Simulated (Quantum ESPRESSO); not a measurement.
## KF (Carobbiite): electronic free energy of the static lattice less the lowest against volume, fitted and tested on a withheld row

System: KF (Carobbiite), 1 K and 1 F in the cell, space group Fm-3m. From the study “KF (Carobbiite): phonon frequency against volume, with a fit”.

Method: DFT LDA, scalar-relativistic, plane waves, GBRV ultrasoft pseudopotentials (Quantum ESPRESSO 7.5). Settings shared by all rows: cutoff 55 Ry, 8×8×8 k-mesh, fixed occupations, SCF threshold 1.00e-12 Ry.

Each row is one run; the cell is scaled evenly and the fractional positions agree within 0.0002.

Computed values, one withheld (times on 4 MPI ranks of Intel Xeon 6975P-C (Granite Rapids), shared host):

| volume (Å³/atom) | electronic free energy of the static lattice less the lowest (meV/atom) | time |
| --- | --- | --- |
| 16.122 | 10.55 | 3.6 s |
| 16.637 | 2.69 | 5.1 s |
| 17.151 | 0.00 | 3.8 s |
| 17.666 | ? | 4.8 s |
| 18.18 | 6.81 | 4.7 s |

Q: What electronic free energy of the static lattice less the lowest should the row at volume = 17.666 Å³/atom hold? Fit a suitable law to the other rows.

**Law.** Energy against volume follows the Birch–Murnaghan form, which is a polynomial in the Eulerian strain: second order (which fixes B′ at 4), a parabola in t = (V/17.151)^(−2/3) − 1. In symbols, E = c0 + c1 t + c2 t², with electronic free energy of the static lattice less the lowest in meV/atom.

**Fit.** Least squares on 4 rows gives c0 = -0.032544, c1 = 24.8307 and c2 = 5369.87.

| volume (Å³/atom) | t | computed | fit | computed − fit |
| --- | --- | --- | --- | --- |
| 16.122 | 0.04211 | 10.55 | 10.535 | 0.015 |
| 16.637 | 0.020492 | 2.69 | 2.731 | -0.041 |
| 17.151 | 0 | 0.00 | -0.033 | 0.033 |
| 18.18 | -0.038099 | 6.81 | 6.816 | -0.006 |

The slope vanishes at t = -0.002312, so the minimum lies at V = 17.151 × (1 + t)^(−3/2) = 17.21 Å³/atom. There B = V d²E/dV² = (4/9)(1 + t)² (d²E/dt²) / V = 44.2 GPa.

**Prediction.** At volume = 17.666 Å³/atom, t = -0.01953, so the law predicts 1.531 meV/atom. The computed value is 1.64 meV/atom, 0.109 above the prediction. The row lies between fitted rows, so this is an interpolation.

[Hosts, paths, dates, database ids (printed as entryN), source tags and the programs' standing remarks are cut or masked in the printed files.]
